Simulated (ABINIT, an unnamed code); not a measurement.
CdTe (F-43m), treated twice.

```
Cd Te
1.0
     0.00000    3.24000    3.24000
     3.24000    0.00000    3.24000
     3.24000    3.24000    0.00000
Cd Te
1 1
Cartesian
  0.0000 0.0000 0.0000
  1.6200 1.6200 1.6200
```

The cell and positions come from the Crystallography Open Database and are kept as given unless a step says otherwise. Spin-orbit coupling is left out unless a run names it.

The first (ABINIT, G0W0 on PBE, norm-conserving files, 4×4×4 mesh, 271 bands, screening to 212.2 eV, Godby-Needs plasmon pole) moved the gap on the mesh from 0.77 eV to 1.55 eV.

Question: What gap does the second give (unnamed code, G0W0 on PBE, norm-conserving files, 4×4×4 mesh, 271 bands, screening to 212.25 eV, Godby-Needs plasmon pole)?

1.46 eV, that is −0.09 eV from the first. The unnamed code solves the quasiparticle equation, where the first program linearises it; linearised, the unnamed code gives 1.464 eV. The starting gaps are 0.770 eV and 0.760 eV, so the corrections differ by −0.075 eV. No run here separates the causes.

In the G0W0 run levels were corrected at 1 k point alone, so a gap called «on the mesh» is the least over those, and an edge elsewhere would be missed.

The 4×4×4 mesh is coarse for this cell (its supercell is 18 Å along the shortest edge). The RPA ε∞ on it, from the PBE start, is 26.21; such meshes misread the long-range screening, most where the gap is narrow.

Measured cost of this study's runs, whether or not they are used above (PBE, CdTe, 2 atoms), on shared hosts:

| program | run | k-mesh | cutoff | bands | empty bands | screening cutoff | frequencies | hardware | wall time |
| --- | --- | --- | --- | --- | --- | --- | --- | --- | --- |
| unnamed code | G0W0 | 4×4×4 | 1278.9 eV | – | 249 | 212.2 eV | plasmon pole | 8 threads of AMD EPYC 7R43 (Zen 3) | 44 s |

Each time is that of one step. Some steps read the files of earlier runs, which need not all be listed here.

[Paths, hosts, dates, memory and timing lines, banners, echoed tables and standing remarks are left out of the program output.]

[Logs are printed without paths, hosts, clocks, repeated set-up lines and the standing remarks that a program may print on its own settings, such as how far it seeks lower states.]

[Runs of the session that timed out or met a known fault of the program may be left out.]

[Hosts, paths, dates, database ids (printed as entryN), source tags and the programs' standing remarks are cut or masked in the printed files.]

[G0W0 gaps are taken among the corrected bands and points alone; a level outside them can change the order at an edge.]

[Where the unnamed code stands beside ABINIT at settings called matched, ABINIT's density can come from a denser mesh and the files from another edition; pairs whose starting gaps differed by over 0.03 eV were left out, so agreement reads better than it is.]
